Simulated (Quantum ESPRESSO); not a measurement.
# Energy-loss spectra of SnS2 (Berndtite-2T) at finite momentum, part 2 of 2

What would EELS show for SnS2 (Berndtite-2T) at finite q? The cell comes from an older database entry, whose edges can differ from later determinations, mostly by under a per cent.

Quantum ESPRESSO 7.5; DFT, PBE, plane waves with norm-conserving potentials (PseudoDojo), scalar-relativistic, Liouville-Lanczos linear response at finite momentum transfer.

So far. Step 2 (Ground state): There is a gap, 1.44 eV on this mesh (points off the mesh can give less).

The database entry behind the starting cell differs from later determinations by our own check (c about 0.5 % short), so it need not match the best structure at ambient conditions.

## (4) Loss function, TDDFT (continued)

|q| = 0.30 Å⁻¹. The momentum lies along (1.00, 0.00, 0.00); sum at mesh points, not converged in k. Table of loss function −Im 1/ε(q,E), q = 0.30 Å⁻¹ by energy loss; read off at these points:

| energy loss (eV) | loss function −Im 1/ε(q,E), q = 0.30 Å⁻¹ |
| --- | --- |
| 0.0 | 0 |
| 1.0 | 0.00210 |
| 2.0 | 0.00443 |
| 3.0 | 0.00741 |
| 4.0 | 0.0121 |
| 5.0 | 0.0277 |
| 6.0 | 0.0831 |
| 7.0 | 0.130 |
| 8.0 | 0.178 |
| 9.0 | 0.233 |
| 10.0 | 0.302 |
| 11.0 | 0.391 |
| 12.0 | 0.507 |
| 13.0 | 0.658 |
| 14.0 | 0.853 |
| 15.0 | 1.10 |
| 16.0 | 1.41 |
| 17.0 | 1.76 |
| 18.0 | 2.05 |
| 18.6 | 2.11 |
| 19.0 | 2.08 |
| 20.0 | 1.79 |
| 21.0 | 1.37 |
| 22.0 | 1.03 |
| 23.0 | 0.799 |
| 24.0 | 0.662 |
| 25.0 | 0.585 |
| 26.0 | 0.546 |
| 27.0 | 0.526 |
| 28.0 | 0.505 |
| 29.0 | 0.467 |
| 30.0 | 0.406 |
| 31.0 | 0.331 |
| 32.0 | 0.261 |
| 33.0 | 0.203 |
| 34.0 | 0.161 |
| 35.0 | 0.132 |
| 36.0 | 0.112 |
| 37.0 | 0.0983 |
| 38.0 | 0.0901 |
| 39.0 | 0.0856 |
| 40.0 | 0.0837 |

The loss function −Im 1/ε(q,E), q = 0.30 Å⁻¹ has its highest peak at 18.6 eV.

## (5) Loss function, RPA

At finite momentum transfer the loss function −Im 1/ε shows plasmons and single-particle transitions.

Contents of eels.in:

```
&lr_input
  prefix = 'x'
  outdir = './tmp'
  restart = .false.
/
&lr_control
  calculator = 'lanczos'
  itermax = 300
  q1 = 0.17375
  q2 = 0.0
  q3 = 0.0
  approximation = 'RPA_with_CLFE'
  pseudo_hermitian = .true.
/
```

Contents of spectrum.in:

```
&lr_input
  prefix = 'x'
  outdir = './tmp'
  eels = .true.
  itermax0 = 300
  itermax = 20000
  extrapolation = 'osc'
  epsil = 0.02205
  units = 1
  start = 0.0
  end = 40
  increment = 0.08
/
```

Command:

```console
$ mpirun -n 4 turbo_eels.x -nk 4 -in eels.in
$ turbo_spectrum.x -in spectrum.in
```

The log of the run:

```text
[banner, memory and clock lines left out]

     IMPORTANT: XC functional enforced from input :
     Exchange-correlation= PBE
                           (   1   4   3   4   0   0   0)
     Any further DFT definition will be discarded

     G-vector sticks info

     I. Timrov, N. Vast, R. Gebauer, and S. Baroni,
     Electron energy loss and inelastic x-ray scattering cross sections
     from time-dependent density-functional perturbation theory
     Phys. Rev. B 88, 064301 (2013); ibid. 91, 139901 (2015).

     I. Timrov, N. Vast, R. Gebauer, and S. Baroni,
[...]
Lanczos iteration:    299
     alpha(00000299)=  0.000000
     beta (00000299)= 35.437861
     gamma(00000299)= 35.437861
     z1=       1  0.000000000000000E+00  0.000000000000000E+00

     Lanczos iteration:    300
     alpha(00000300)=  0.000000
     beta (00000300)= 35.756460
     gamma(00000300)= 35.756460
     z1=       1 -0.544673282508638E-02 -0.222719483096202E-18
     End of Lanczos iterations

     Finished linear response calculation...

                                        0.00s GPU  (     150 calls)
                                        0.00s GPU  (    4050 calls)

     US routines

     EELS routines
                                        0.00s GPU  (     150 calls)
```

The job ended after 6.5 min (4 MPI ranks of Arm Neoverse V1, shared host; peak memory 0.33 GiB).

Numbers from this step:

| Item | Value |
| --- | --- |
| f-sum rule violated by | 47.61 % |
| centre of weight of the strongest loss peak in the window | 18.29 eV |

|q| = 0.30 Å⁻¹. The momentum lies along (1.00, 0.00, 0.00); sum at mesh points, not converged in k. The loss function −Im 1/ε(q,E), q = 0.30 Å⁻¹ by energy loss; read off at these points:

energy loss (eV), loss function −Im 1/ε(q,E), q = 0.30 Å⁻¹ and a bar:
```
      0.0       0.00 
      1.0       0.00 
      2.0       0.00 
      3.0       0.01 
      4.0       0.01 
      5.0       0.03 
      6.0       0.08 #
      7.0       0.13 ##
      8.0       0.18 ###
      9.0       0.23 ####
     10.0       0.30 #####
     11.0       0.39 ######
     12.0       0.52 ########
     13.0       0.69 ###########
     14.0       0.90 ###############
     15.0       1.16 ###################
     16.0       1.43 #######################
     17.0       1.67 ###########################
     18.0       1.83 ##############################
     18.4       1.84 ##############################
     19.0       1.81 #############################
     20.0       1.60 ##########################
     21.0       1.31 #####################
     22.0       1.03 #################
     23.0       0.83 #############
     24.0       0.69 ###########
     25.0       0.61 ##########
     26.0       0.57 #########
     27.0       0.54 #########
     28.0       0.53 #########
     29.0       0.50 ########
     30.0       0.45 #######
     31.0       0.38 ######
     32.0       0.30 #####
     33.0       0.23 ####
     34.0       0.18 ###
     35.0       0.15 ##
     36.0       0.12 ##
     37.0       0.10 ##
     38.0       0.09 #
     39.0       0.08 #
     40.0       0.08 #
```

The centre of weight of the strongest loss peak goes from 18.5 to 18.3 eV, at about the same cost.

## (6) Outcome

| Item | Value |
| --- | --- |
| centre of weight of the strongest loss peak in the window (loss function, TDDFT, q = 0.30 per Å) | 18.5 eV |
| centre of weight of the strongest loss peak in the window (loss function, RPA, q = 0.30 per Å) | 18.3 eV |

**Reading.** The centre of weight of the loss peak changes by under 1 % in “loss function, RPA”. At q = 0.30 Å⁻¹ the loss function has distinct maxima near 18.6 eV. Heights and fine structure depend on the k-mesh and the broadening typed, and on the length of the Lanczos chain. The window ends at 40 eV, and stronger loss can lie above it. Excitons are missing, and the PBE gap shifts the onset of loss.

[Machine, clock, banner and «Message from routine» lines are left out of the logs.]

[Logs are printed without paths, hosts, clocks, repeated set-up lines and the standing remarks that a program may print on its own settings, such as how far it seeks lower states.]

[Hosts, paths, dates, database ids (printed as entryN), source tags and the programs' standing remarks are cut or masked in the printed files.]
